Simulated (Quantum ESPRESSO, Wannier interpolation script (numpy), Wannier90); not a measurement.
# NbN: Hall response under strain, part 2 of 2

How sensitive is the Hall response of NbN to the lattice?

Quantum ESPRESSO and Wannier90; PBE, plane waves, spinors with spin–orbit coupling; Wannier interpolation.

So far. Step 6 (Berry-phase sums): On the meshes from coarse to fine the spin Hall component z:xy at 300 K reads -138, -165 and -156 (hbar/e) S/cm. The last step changes it by about 5 %. Step 7 (Self-consistent run, Quantum ESPRESSO): The run, held to time reversal, converged; its Fermi energy lies at 20.85 eV on this program's zero.

### 9. Sums over the zone

Level of this step: Wannier interpolation of PBE plane-wave DFT on spinors with spin-orbit coupling, PseudoDojo norm-conserving fully relativistic potentials; rigid bands, intrinsic parts (Wannier interpolation script (numpy)).

The same sums are made on Wannier90's model.

File berry.in:

```
seed = w
model = wannier90
reduce_mesh = true
fermi_energy = 20.85337
temperature = 300
threads = 4
electrons = 10
meshes = 30 30 30  65 65 65  100 100 100
outer_window = 3.02 44.13
frozen_window = 3.02 23.85
broadening = 0.2
```

Command:

```sh
python berry.py berry.in
```

The program printed:

```text
Wannier interpolation of Berry-phase quantities

 bands 32, functions 20, k-points 125 (5 5 5), neighbours 12
 states in the outer window: 24 to 30; frozen: 14 to 18
 subspace: Omega_I = 19.8711 A^2 [...]; least singular value of the projections 1.78e-01; [...]; share on the trial orbitals 0.9849
 total spread 23.3725 A^2
   n      centre (A)                     spread (A^2)
   1    2.2398    2.2398    2.1067     2.6368
   2    2.2398    2.2398    2.1067     2.6368
   3    2.2398    2.2398    2.1067     0.9208
   4    2.2398    2.2398    2.1067     0.9208
   5    2.2398    2.2398    2.1067     1.3561
   6    2.2398    2.2398    2.1067     1.3561
[...]
sums are averaged over 32 operations of the point group (16 with time reversal)
 Fermi level of the model for 10 electrons at 300 K: 20.8913 eV (+38 meV from the typed one)
 model ready after 3 s

 anomalous Hall conductivity at the Fermi level (S/cm)
   mesh            T = 0: yz          zx          xy    |  T: yz          zx          xy       seconds   points summed
   30   30   30          0.0         0.0         0.0  |         0.0         0.0         0.0       3.9     27000
   65   65   65          0.0         0.0         0.0  |         0.0         0.0         0.0       3.8     24500
  100  100  100          0.0         0.0         0.0  |         0.0         0.0         0.0      11.9     80125
 mesh 30 30 30: spin Hall z:xy x:yz y:zx    -274.7    -124.5    -150.8; orbital     317.7     706.2     328.6; Nernst   0.000   0.000   0.000
 mesh 65 65 65: spin Hall z:xy x:yz y:zx    -299.5    -135.9    -160.9; orbital     331.5     721.2     340.1; Nernst   0.000   0.000   0.000
 mesh 100 100 100: spin Hall z:xy x:yz y:zx    -277.3    -127.6    -151.5; orbital     347.7     740.0     345.6; Nernst   0.000   0.000   0.000
 largest part removed by the averaging on the shifted mesh 30 30 30 (noise of model and mesh): ahc 0, shc 39, ohc 396

 at the Fermi level, T = 300 K: states below 10.000, density of states 0.928 /eV a cell
[...]
plasma energies xx yy zz (eV):    9.612    9.612   11.027
[...]
spin Hall conductivity ((hbar/e) S/cm); rows current, columns field
   x         0.0        0.0        0.0
             0.0        0.0     -127.6
             0.0      151.5        0.0
   y         0.0        0.0      127.6
             0.0        0.0        0.0
          -151.5        0.0        0.0
   z         0.0     -277.3        0.0
           277.3        0.0        0.0
             0.0        0.0        0.0
 orbital (atom-centred) Hall conductivity ((hbar/e) S/cm); rows current, columns field
   x         0.0        0.0        0.0
             0.0        0.0      740.0
             0.0     -345.6        0.0
   y         0.0        0.0     -740.0
             0.0        0.0        0.0
           345.6        0.0        0.0
   z         0.0      347.7        0.0
          -347.7        0.0        0.0
             0.0        0.0        0.0
[...]
done after 22 s
```

Elapsed: 23 s, on 4 threads of Intel Xeon 6975P-C (Granite Rapids), shared host; peak memory 0.22 GiB.

Counting electrons on the dense mesh moves the Fermi energy by +38 meV from the typed one; the mesh and smearing of the self-consistent run and the miss of the model all enter. All sums of the script use the moved value.

The model follows the run's bands within 1.5 eV of the Fermi energy to 38 meV r.m.s. and 137 meV at worst, inside the 50 and 400 meV that were set as limits.

On the meshes from coarse to fine the spin Hall component z:xy at 300 K reads -275, -300 and -277 (hbar/e) S/cm. The last step changes it by about 8 %.

### 10. The other members

The remaining members follow the same steps, on meshes that follow the cell. Their meshes and the values on the three meshes of the zone sum are listed; a run whose values don't stand shows the reason.

| run | SCF mesh | Wannier mesh | finest sum | spin Hall value on the three meshes |
| --- | --- | --- | --- | --- |
| axial strain -0.030 | 8×8×8 | 5×5×5 | 100×100×100 | -240, -240, -231 |
| axial strain -0.020 | 8×8×8 | 5×5×5 | 100×100×100 | -221, -190, -202 |
| axial strain -0.010 | 8×8×8 | 5×5×5 | 100×100×100 | -186, -204, -189 |
| axial strain +0.010 | 8×8×8 | 5×5×5 | 100×100×100 | the model missed its limits |
| axial strain +0.020 | 8×8×8 | 5×5×5 | 100×100×100 | -121, -88, -114 |
| axial strain +0.030 | 8×8×8 | 5×5×5 | 100×100×100 | -135, -126, -134 |
| axial strain +0.040 | 8×8×8 | 5×5×5 | 100×100×100 | the model missed its limits |

### 11. Trends

| run | spin Hall conductivity ((hbar/e) S/cm) | miss along the path near the Fermi energy, r.m.s. (eV) | core-minutes |
| --- | --- | --- | --- |
| unstrained | -156 | 0.0467 | 4.0 |
| axial strain -0.040 | -277 | 0.038 | 4.5 |
| axial strain -0.030 | -231 | 0.0393 | 4.2 |
| axial strain -0.020 | -202 | 0.0382 | 4.2 |
| axial strain -0.010 | -189 | 0.0405 | 4.2 |
| axial strain +0.020 | -114 | 0.0483 | 4.2 |
| axial strain +0.030 | -134 | 0.049 | 4.2 |

The runs together, line z:xy. The spin Hall conductivity, z:xy by shift of the Fermi energy, zero at the neutral filling; values in (hbar/e) S/cm:

| shift of the Fermi energy (eV) | unstrained | axial strain -0.040 | axial strain -0.030 | axial strain -0.020 | axial strain -0.010 | axial strain +0.020 |
| --- | --- | --- | --- | --- | --- | --- |
| -1.4 | 21.4 | -57.9 | -39.5 | -26.1 | -11.1 | 14.3 |
| -1.2 | -9.20 | -63.1 | -53.8 | -45.3 | -31.0 | -12.8 |
| -1.0 | -52.6 | -102 | -92.6 | -78.1 | -68.8 | -64.8 |
| -0.8 | -93.8 | -155 | -143 | -134 | -123 | -110 |
| -0.6 | -104 | -167 | -156 | -149 | -143 | -106 |
| -0.4 | -98.8 | -187 | -160 | -147 | -140 | -78.3 |
| -0.2 | -98.3 | -227 | -209 | -172 | -143 | -80.6 |
| 0.0 | -156 | -277 | -231 | -202 | -189 | -114 |
| 0.2 | -191 | -324 | -290 | -250 | -228 | -148 |
| 0.4 | -234 | -370 | -332 | -322 | -284 | -131 |
| 0.6 | -321 | -344 | -438 | -436 | -379 | -132 |
| 0.8 | -296 | -321 | -312 | -274 | -258 | -348 |
| 1.0 | -344 | -277 | -260 | -265 | -268 | -376 |
| 1.2 | -440 | -346 | -368 | -371 | -374 | -446 |
| 1.4 | -375 | -309 | -305 | -313 | -315 | -344 |

The three components z:xy, x:yz and y:zx, in (ħ/e) S/cm:

| run | z:xy | x:yz | y:zx |
| --- | --- | --- | --- |
| unstrained | -156 | -156 | -156 |
| axial strain -0.040 | -277 | -128 | -152 |
| axial strain -0.030 | -231 | -132 | -150 |
| axial strain -0.020 | -202 | -134 | -140 |
| axial strain -0.010 | -189 | -119 | -146 |
| axial strain +0.020 | -114 | -207 | -158 |
| axial strain +0.030 | -134 | -212 | -163 |

### 12. A fit, tried on a run left out

If no state crosses the Fermi energy abruptly, the value should move smoothly with the strain ε, and a parabola σ = c0 + c1 ε + c2 ε² should hold the slope and its change. Runs flagged as in doubt, or whose last mesh step exceeds 10 %, are not used. The run “unstrained” is left out of the fit.

| ε | computed ((hbar/e) S/cm) | fit | residual |
| --- | --- | --- | --- |
| -0.040 | -277 | -276 | -1 |
| -0.030 | -231 | -234 | 3 |
| -0.020 | -202 | -200 | -2 |
| 0.030 | -134 | -134 | 0 |

Least squares gives c0 = -152.6, c1 = 1670 and c2 = -35140 (hbar/e) S/cm, with an r.m.s. residual of 2.0. At ε = 0.000 the fit gives (-152.6) + (1670) × (0.000) + (-35140) × (0.000)² = -153, and the run left out has -156.

### 13. Summary of results

```yaml
spin_hall_conductivity_z_xy_unstrained: -156 (hbar/e) S/cm
spin_hall_conductivity_z_xy_axial_strain_minus_0p040: -277 (hbar/e) S/cm
spin_hall_conductivity_z_xy_axial_strain_minus_0p030: -231 (hbar/e) S/cm
spin_hall_conductivity_z_xy_axial_strain_minus_0p020: -202 (hbar/e) S/cm
spin_hall_conductivity_z_xy_axial_strain_minus_0p010: -189 (hbar/e) S/cm, in doubt
spin_hall_conductivity_z_xy_axial_strain_plus_0p020: -114 (hbar/e) S/cm, in doubt
spin_hall_conductivity_z_xy_axial_strain_plus_0p030: -134 (hbar/e) S/cm
```

In words: The component that moves most, z:xy, spans -277 to -114 (ħ/e) S/cm over the 7 runs whose values stand. Atoms moved with the cell and were not relaxed. The fit misses the run left out by 3 (hbar/e) S/cm, against a spread of 143 over the series. All runs share the errors of the recipe, which such a test can't show. In doubt for axial strain -0.010: the spin Hall value (not converged in the mesh). In doubt for axial strain +0.020: the spin Hall value (not converged in the mesh). The core-minutes count the non-self-consistent and interface steps too, which are shown for the first run alone, but not the run along the path. Axial strain changes the main axis by the stated share at fixed volume. Only the intrinsic part is computed; wherever there are carriers, scattering adds side-jump and skew parts of either sign.

[Logs and program files are shortened in this print: banners, set-up blocks, solver, clock and traceback lines can be left out without a mark of their own.]

[Logs are printed without paths, hosts, clocks, repeated set-up lines and the standing remarks that a program may print on its own settings, such as how far it seeks lower states.]

[Hosts, paths, dates, database ids (printed as entryN), source tags and the programs' standing remarks are cut or masked in the printed files.]

[Where a cell is said to come from a database of computed structures, the database is the Materials Project.]

[Lattice constants of own cells that a recipe calls measured were typed without a cited source.]

[This study's Quantum ESPRESSO runs used version 7.5.]
